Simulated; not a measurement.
# Quasiparticle gap of BiPO4 (P2_1/m)

How far does one-shot GW move the HSE06 gap of BiPO4 (P2_1/m)?

Method: HSE06, then G0W0 on it, plane waves, PAW, in the unnamed code.

### 1. The structure

It takes space group P2_1/m (No. 11, monoclinic). Conventional cell: a = 4.709 Å, b = 7.073 Å, c = 4.871 Å, α = 90.00°, β = 96.24°, γ = 90.00°. Nearest to Bi lie 6 O at 2.18 to 2.51 Å. Nearest to P lie 4 O at 1.53 to 1.55 Å. O has 1 P at 1.55 Å and 1 Bi at 2.18 Å nearest. Nearest to O lie 1 P at 1.53 Å and 1 Bi at 2.37 Å. Nearest to O lie 1 P at 1.54 Å and 2 Bi at 2.36 to 2.51 Å. Farther neighbours and most contacts between anions are not listed.

Coordinates:

```cif
data_structure
_symmetry_space_group_name_H-M 'P 1'
_symmetry_Int_Tables_number 1
_cell_length_a 4.7090
_cell_length_b 7.0730
_cell_length_c 4.8710
_cell_angle_alpha 90.000
_cell_angle_beta 96.240
_cell_angle_gamma 90.000
_cell_volume 161.28
loop_
_atom_site_label
_atom_site_type_symbol
_atom_site_fract_x
_atom_site_fract_y
_atom_site_fract_z
_atom_site_occupancy
Bi1 Bi 0.16492 0.75000 0.13751 1
Bi2 Bi 0.83508 0.25000 0.86249 1
P3 P 0.30798 0.25000 0.37421 1
P4 P 0.69202 0.75000 0.62579 1
O5 O 0.23693 0.25000 0.67701 1
O6 O 0.76307 0.75000 0.32299 1
O7 O 0.36518 0.75000 0.60615 1
O8 O 0.63482 0.25000 0.39385 1
O9 O 0.17531 0.42034 0.20960 1
O10 O 0.82469 0.92034 0.79040 1
O11 O 0.82469 0.57966 0.79040 1
O12 O 0.17531 0.07966 0.20960 1
```

Geometry: measured cell, ions relaxed with r2SCAN. The runs that relaxed it are not among those shown. Spin-orbit coupling is left out unless a step names it.

The logs state that the PAW files were generated under PBE.

### 2. HSE06 levels on the mesh and at listed points

HSE06 mixes in a quarter of exact exchange at short range.

This step: DFT, HSE06, plane waves, PAW; PAW set soft_1.

The input, input.yaml:

```yaml
crystal:
  lattice:
    - [4.709, 0.0, 0.0]
    - [0.0, 7.073, 0.0]
    - [-0.5294454425, 0.0, 4.8421409029]
  atoms:
    - { symbol: Bi, position: [0.1649166619, 0.75, 0.1375081822] }
    - { symbol: Bi, position: [0.8350833381, 0.25, 0.8624918178] }
    - { symbol: P, position: [0.3079813141, 0.25, 0.3742077107] }
    - { symbol: P, position: [0.6920186859, 0.75, 0.6257922893] }
    - { symbol: O, position: [0.2369304934, 0.25, 0.6770108465] }
    - { symbol: O, position: [0.7630695066, 0.75, 0.3229891535] }
    - { symbol: O, position: [0.365178234, 0.75, 0.6061505741] }
    - { symbol: O, position: [0.634821766, 0.25, 0.3938494259] }
    - { symbol: O, position: [0.1753072584, 0.4203437256, 0.2096047843] }
    - { symbol: O, position: [0.8246927416, 0.9203437256, 0.7903952157] }
    - { symbol: O, position: [0.8246927416, 0.5796562744, 0.7903952157] }
    - { symbol: O, position: [0.1753072584, 0.0796562744, 0.2096047843] }
kpoints:
  mp_grid: { grid: [4, 2, 4] }
  band_path:
    path:
      - [0.0, 0.0, 0.0]
      - [0.0, 0.5, 0.0]
      - [0.0, 0.5, 0.5]
      - [0.0, 0.0, 0.5]
      - [-0.5, 0.0, 0.5]
      - [-0.5, 0.5, 0.5]
      - [-0.5, 0.5, 0.0]
      - [-0.5, 0.0, 0.0]
      - [0.0, 0.45, 0.5]
    npoints: 1
hamiltonian:
  xc: hse06
  pseudopotentials: { kind: paw, paw: { folder: soft_1 } }
scf:
  occupations: { method: fixed }
  n_extra_bands: 8
output:
  eigenvalues: true
```

Command:

```sh
dft run input.yaml --threads 3 --pin off --max-ram 92160MiB --backend cuda --events-out ev --progress --plain --runs-dir out --devices 1 --max-vram 13GiB
```

Numbers of over 12 decimals in the logs are rounded to 6 here.

The log of the run:

```text
scf.n_extra_bands = 8 over 44 filled bands (N_el = 88.0): the run solves 52 bands
GPUs: using 1 of 1 available (devices: 1).
Engine: dft, x86_64-unknown-linux-gnu
Pseudopotentials: kind: paw
Pseudopotential: Bi, paw, valence charge 15, recommended cutoff 420 eV (normal), soft_1/Bi.paw
Pseudopotential: P, paw, valence charge 5, recommended cutoff 420 eV (normal), soft_1/P.paw
Pseudopotential: O, paw, valence charge 6, recommended cutoff 420 eV (normal), soft_1/O.paw
Functional definition: HSE06
  parameter a = 0.25
  parameter omega = 0.11/bohr
  exchange = pbe_x - a*pbe_x_sr(omega) + a*exact_x_sr(omega)
  correlation = pbe_c
davidson cushion auto → on  (no smearing: the cushion is to keep the highest requested band from converging to the state above it; pin scf.eigensolver.cushion to override)
device memory: the entry about to start is reckoned to put 2.2 GiB on a device that reports 59.3 GiB free (of which the cap on the GPU budget leaves the run 13.0 GiB)
GPU FFT provider: cuFFT
GPU libraries: cuBLAS 13.8.2, cuFFT 12.4.0, cuSOLVER 12.3.4
Crystal: 12 atoms, lattice volume = 161.276 Å³
Basis set: ecut = 420 eV, 3135 PW (Γ)
Bands: 52, of which v1, the nominal top of the filled ones, is band 44 counted from 1 (43 counted from 0)
Symmetry: 4 space group operations
Space group: P21/m (ITA 11), of the structure as read, at distance tolerance 5.4e-5 Å
k-points: 20 of 32
Non-local potential: Bi, projectors of the file, l = 0: 2, l = 1: 2, l = 2: 2, l = 3: 1
Non-local potential: P, projectors of the file, l = 0: 2, l = 1: 2, l = 2: 1
Non-local potential: O, projectors of the file, l = 0: 2, l = 1: 2, l = 2: 1
PAW form: soft (Blöchl's): semilocal exchange-correlation on the pseudo side does not see the compensation charge
PAW frozen core: Bi, regenerated for the run's functional, and the local potential with it (the file was generated under x = pbe(κ = 0.804, μ = 0.219515), c = pbe(β = 0.066725))
PAW frozen core: P, regenerated for the run's functional, and the local potential with it (the file was generated under x = pbe(κ = 0.804, μ = 0.219515), c = pbe(β = 0.066725))
PAW frozen core: O, regenerated for the run's functional, and the local potential with it (the file was generated under x = pbe(κ = 0.804, μ = 0.219515), c = pbe(β = 0.066725))
PAW one-centre angular grid: Bi, 590 points (default); XC on 64 Gauss nodes
PAW one-centre angular grid: P, 110 points (default); XC on 64 Gauss nodes
PAW one-centre angular grid: O, 110 points (default); XC on 96 Gauss nodes
Initial density: superposition of atomic densities (chi_scale 0.1, normalization cell, long waves kept (reshape's long-wave potential 0.06 eV rms))
Initial wavefunctions: pseudopotential atomic-orbital guess
GPU buffer pool allocated for 55296 grid points (all kernels)
GPU transforms: local potential and band sums: pruned to the plane-wave sphere, on 32×48×36
Functional: x = pbe(κ = 0.804, μ = 0.219515), c = pbe(β = 0.066725), warm-up for x = pbe(κ = 0.804, μ = 0.219515) + 0.25 (exact − pbe) at short range (hse, ω = 0.207870 Å⁻¹), c = pbe(β = 0.066725); HSE06 as pw.x's `hse` composes it (authors' and Libxc's form: `xc: wpbeh`)
SCF iter   1: F=—  HF=-30855.101317 eV  |F-HF|=—  |Δ(HF+E_count)|=         —  Δρ=9.29e-2  dr2=1.21e1  ethr=1.00e-1  ⟨swp⟩=5.0  Hψ=3421  notcnv=0
preconditioner: auto → none  [insulator: Δε(μ)=4.579 eV  Ē_g=17.507 eV  n_scr=36 (ndim 8)  ℏωp=27.4 eV  f_vac=0.023]
SCF iter   2: F=—  HF=-30852.981864 eV  |F-HF|=—  |Δ(HF+E_count)|=    2.12e0  Δρ=5.40e-2  dr2=2.28e0  ethr=1.38e-2  ⟨swp⟩=4.4  Hψ=3073  notcnv=0  defer=4
SCF iter   3: F=—  HF=-30852.508149 eV  |F-HF|=—  |Δ(HF+E_count)|=   4.74e-1  Δρ=1.86e-2  dr2=2.72e-1  ethr=2.60e-3  ⟨swp⟩=3.2  Hψ=2812  notcnv=0  defer=2
SCF iter   4: F=—  HF=-30852.565877 eV  |F-HF|=—  |Δ(HF+E_count)|=   5.77e-2  Δρ=5.31e-3  dr2=3.47e-2  ethr=3.09e-4  ⟨swp⟩=3.2  Hψ=2434  notcnv=0  defer=1
iter 5 solved again at ethr=2.46e-6 eV; its pass at ethr=3.94e-5 eV (dr2=2.16e-3 eV) is discarded
SCF iter   5: F=—  HF=-30852.564927 eV  |F-HF|=—  |Δ(HF+E_count)|=   9.49e-4  Δρ=1.40e-3  dr2=2.18e-3  ethr=2.46e-6  ⟨swp⟩=3.2  Hψ=5385  notcnv=0
SCF iter   6: F=-30852.564585 eV  HF=-30852.565067 eV  |F-HF|=4.82e-4  |Δ(HF+E_count)|=   1.39e-4  Δρ=7.16e-4  dr2=6.87e-4  ethr=2.46e-6  ⟨swp⟩=3.9  Hψ=2961  notcnv=0
SCF 1 stopped early in 6 iterations: F = -30852.564585 eV  dr2 = 6.87e-4
  greatest PAW one-centre occupation: 0.991 electrons in one spin orbital (limit 2), on the Bi atom at site 0 (counted from 0), in its partial waves of l = 2
device memory: the entry about to start is reckoned to put 2.6 GiB (of the 2.9 GiB reckoned in all, the device holds 0.3 GiB already) on a device that reports 58.4 GiB free (of which the cap on the GPU budget leaves the run 12.8 GiB)
GPU FFT provider: cuFFT
GPU libraries: cuBLAS 13.8.2, cuFFT 12.4.0, cuSOLVER 12.3.4
Initial density: handed on by an earlier stage of this run
Initial wavefunctions: those handed on with the density
GPU buffer pool allocated for 55296 grid points (all kernels)
GPU transforms: local potential and band sums: pruned to the plane-wave sphere, on 32×48×36
Functional: x = pbe(κ = 0.804, μ = 0.219515) + 0.25 (exact − pbe) at short range (hse, ω = 0.207870 Å⁻¹), c = pbe(β = 0.066725); HSE06 as pw.x's `hse` composes it (authors' and Libxc's form: `xc: wpbeh`)
Exchange kernel: α = 0.2500, screened, ω = 0.2079 Å⁻¹, Wigner–Seitz truncation, v(0) = 1035.7369 eV·Å³, q-mesh 4×2×4, nearest image of the exchange supercell L = 14.15 Å, pair-density grid 24×36×24, without the augmentation charges, whose exchange is taken in its separable form by FFT convolution over the k-point mesh (sized by the pseudopotential files, 32×48×36 at the most), smooth part of the exact exchange by density-matrix convolution in up to 3.88 GiB of GPU memory as planned if the GPU has room (build and FFT work areas not counted)
Frozen-core exchange: fock
SCF iter   1: F=—  HF=-30859.116538 eV  |F-HF|=—  |Δ(HF+E_count)|=         —  Δρ=8.40e-3  dr2=1.05e-1  ethr=7.80e-6  ⟨swp⟩=8.2  Hψ=5320  notcnv=0
preconditioner: auto → none  [insulator: Δε(μ)=5.273 eV  Ē_g=19.307 eV  n_scr=36 (ndim 8)  ℏωp=27.4 eV  f_vac=0.085]
SCF iter   2: F=—  HF=-30859.079252 eV  |F-HF|=—  |Δ(HF+E_count)|=   3.73e-2  Δρ=2.54e-3  dr2=9.31e-3  ethr=7.80e-6  ⟨swp⟩=4.0  Hψ=3620  notcnv=0
SCF iter   3: F=—  HF=-30859.112485 eV  |F-HF|=—  |Δ(HF+E_count)|=   3.32e-2  Δρ=1.59e-3  dr2=3.73e-3  ethr=6.25e-6  ⟨swp⟩=4.2  Hψ=3366  notcnv=0
SCF iter   4: F=—  HF=-30859.111576 eV  |F-HF|=—  |Δ(HF+E_count)|=   9.09e-4  Δρ=8.55e-4  dr2=1.18e-3  ethr=4.06e-6  ⟨swp⟩=3.2  Hψ=2925  notcnv=0
SCF iter   5: F=—  HF=-30859.111284 eV  |F-HF|=—  |Δ(HF+E_count)|=   2.92e-4  Δρ=1.11e-4  dr2=5.42e-5  ethr=1.17e-6  ⟨swp⟩=3.0  Hψ=2586  notcnv=0
SCF iter   6: F=-30859.111688 eV  HF=-30859.111710 eV  |F-HF|=2.21e-5  |Δ(HF+E_count)|=   4.26e-4  Δρ=1.48e-4  dr2=2.97e-5  ethr=1.79e-8  ⟨swp⟩=5.8  Hψ=4185  notcnv=0  defer=16
SCF 2 stopped early in 6 iterations: F = -30859.111688 eV  dr2 = 2.97e-5
  greatest PAW one-centre occupation: 0.991 electrons in one spin orbital (limit 2), on the Bi atom at site 1 (counted from 0), in its partial waves of l = 2
hybrid outer 1: dexx = +3.900e-2 eV, tail = 1.49e-4 eV
GPU FFT provider: cuFFT
GPU libraries: cuBLAS 13.8.2, cuFFT 12.4.0, cuSOLVER 12.3.4
GPU buffer pool allocated for 55296 grid points (all kernels)
GPU transforms: local potential and band sums: pruned to the plane-wave sphere, on 32×48×36
Exchange kernel: α = 0.2500, screened, ω = 0.2079 Å⁻¹, Wigner–Seitz truncation, v(0) = 1035.7369 eV·Å³, q-mesh 4×2×4, nearest image of the exchange supercell L = 14.15 Å, pair-density grid 24×36×24, without the augmentation charges, whose exchange is taken in its separable form by FFT convolution over the k-point mesh (sized by the pseudopotential files, 32×48×36 at the most), smooth part of the exact exchange by density-matrix convolution in up to 3.88 GiB of GPU memory as planned if the GPU has room (build and FFT work areas not counted)
Frozen-core exchange: fock
SCF iter   1: F=—  HF=-30859.111309 eV  |F-HF|=—  |Δ(HF+E_count)|=         —  Δρ=7.16e-5  dr2=8.28e-6  ethr=8.45e-7  ⟨swp⟩=4.1  Hψ=2372  notcnv=0
preconditioner: auto → none  [insulator: Δε(μ)=5.251 eV  Ē_g=19.291 eV  n_scr=36 (ndim 8)  ℏωp=27.4 eV  f_vac=0.092]
SCF iter   2: F=—  HF=-30859.111310 eV  |F-HF|=—  |Δ(HF+E_count)|=   7.91e-7  Δρ=2.99e-5  dr2=1.04e-6  ethr=6.80e-9  ⟨swp⟩=4.9  Hψ=3774  notcnv=0
SCF iter   3: F=—  HF=-30859.111312 eV  |F-HF|=—  |Δ(HF+E_count)|=   2.06e-6  Δρ=2.15e-5  dr2=5.75e-7  ethr=8.34e-10  ⟨swp⟩=5.8  Hψ=3490  notcnv=0  defer=25
iter 4 solved again at ethr=4.94e-11 eV; its pass at ethr=6.13e-10 eV (dr2=4.35e-8 eV) is discarded
SCF iter   4: F=-30859.111312 eV  HF=-30859.111312 eV  |F-HF|=3.60e-8  |Δ(HF+E_count)|=   1.28e-7  Δρ=6.74e-6  dr2=5.01e-8  ethr=4.94e-11  ⟨swp⟩=2.2  Hψ=5079  notcnv=0
SCF 3 converged in 4 iterations: F = -30859.111312 eV  dr2 = 5.01e-8
hybrid outer 2: dexx = +2.244e-6 eV, tail = 1.49e-7 eV, Δε = 3.50e-3 eV (about 1.47e-4 eV left of the loop's levels)
the search or the solves at the SCF's close seem to have found levels that the self-consistency loop had missed (the run counts 1). By its estimate they hold under 1e-12 electrons; where the run keeps them, the occupations were computed again with them
device memory: the entry about to start is reckoned to put 1.0 GiB on a device that reports 52.8 GiB free (of which the cap on the GPU budget leaves the run 13.0 GiB)
NSCF: frozen V_eff on 9 k-points
hybrid SCF converged: 2 outer / 10 inner (+6 warm-up), last move |dexx| = 2.24e-6 eV, tail = 1.49e-7 eV
Stability not checked: this state was not tested for a lower state beside it, because the functional holds exact exchange (a hybrid, or Hartree-Fock), whose exchange loop this test does not read (fock_operator; see scf.lower_state_search)
Free energy (F): -30859.111312 eV
Frozen-core exchange: fock
Harris-Foulkes:  -30859.111312 eV  (|F-HF|=3.60e-8)
Internal energy: -30859.111312 eV  (E = F + TS)
E sigma→0 (E₀):  -30859.111312 eV
Fermi energy:    5.682723 eV
--- Per-component energies (eV) ---
  E_band       = -502.888321
  E_kinetic    = 2028.865688
  E_local      = -5915.880042  (includes V_loc(G=0)·N_el)
  E_nonlocal   = 1285.465833
  E_hartree    = 2168.435878
  E_xc         = -829.587648
  E_vxc        = -900.560054  (∫ρ·V_xc dr)
  E_exx        = -245.092615  (= α·E_x^exact, valence–valence)
  E_paw        = -23705.202753  (= ΣΔE_a)
  E_vpaw       = -847.475509  (= ΣTr[D̂ρ^β])
  E_aug_tail   = 0.006566  (compensation charges beyond the density's cutoff)
  E_ewald      = -5646.060259
  E_core_change = -0.061960  (= ΣΔE_core)
  E_smearing   = -0.000000  (= −TS)
  E_closure    = -0.000000  (closes the sum)
  Σ components = -30859.111312   (vs F -30859.111312, Δ=0.00e0)
--- Band table (eV; the first three rows and the last of 20) ---
  k-point 0: bands = [... 40 lower, 4.1982, 4.2471, 4.3379, 4.6835, 12.0133, 12.5450, 13.1764, 13.3677, ... 4 higher]
  k-point 1: bands = [... 40 lower, 4.4194, 4.5619, 4.6533, 4.6621, 11.8060, 12.3224, 12.7986, 12.8245, ... 4 higher]
  k-point 2: bands = [... 40 lower, 4.7328, 4.8851, 5.2789, 5.3837, 10.9336, 11.7666, 12.4812, 12.7694, ... 4 higher]
  k-point 19: bands = [... 40 lower, 4.9156, 4.9156, 5.1940, 5.1940, 11.9791, 11.9791, 12.3782, 12.3782, ... 4 higher]
```

Elapsed: 56 s, on 1 × NVIDIA H100 80GB HBM3 (shared by 6 runs) with 3 threads of AMD EPYC 7R13 (Zen 3), shared host; peak memory 1.5 GiB; 61 s of CPU time.

Numbers from this step:

| Property | Result |
| --- | --- |
| gap | 5.249 eV |
| valence top at | k = (0.000, 0.450, 0.500) |
| conduction bottom at | B |
| least direct gap | 5.550 eV |
| exact-exchange fraction | 0.25 |

Over mesh and listed points the gap is 5.249 eV, from k = (0.000, 0.450, 0.500) to k = (0.000, 0.000, 0.500). The least direct gap found is 5.550 eV, at k = (0.000, 0.000, 0.500). On the 4×2×4 mesh alone the same run gives 5.251 eV, so that mesh misses an edge of HSE06: 5.251 − 5.249 = +0.002 eV.

[end of part 1 of 2]

[Paths, hosts, dates, memory and timing lines, banners, echoed tables and standing remarks are left out of the program output.]

[Logs are printed without paths, hosts, clocks, repeated set-up lines and the standing remarks that a program may print on its own settings, such as how far it seeks lower states.]

[Runs of the session that timed out or met a known fault of the program may be left out.]

[Cells called generated may have been cut or substituted from an entry of the Crystallography Open Database or the Materials Project.]

[Hosts, paths, dates, database ids (printed as entryN), source tags and the programs' standing remarks are cut or masked in the printed files.]

[Where an RPA ε∞ is given, it is that of the G0W0 mesh and is not shown converged in it. Names of k-points follow the symmetry that the program found, which can be lower than the space group named. Band edges on a path are those of the sampled points; other points can move an edge, and change direct to indirect where valleys lie close.]

[Hybrid gaps are those of their k-mesh and are not shown converged in it.]
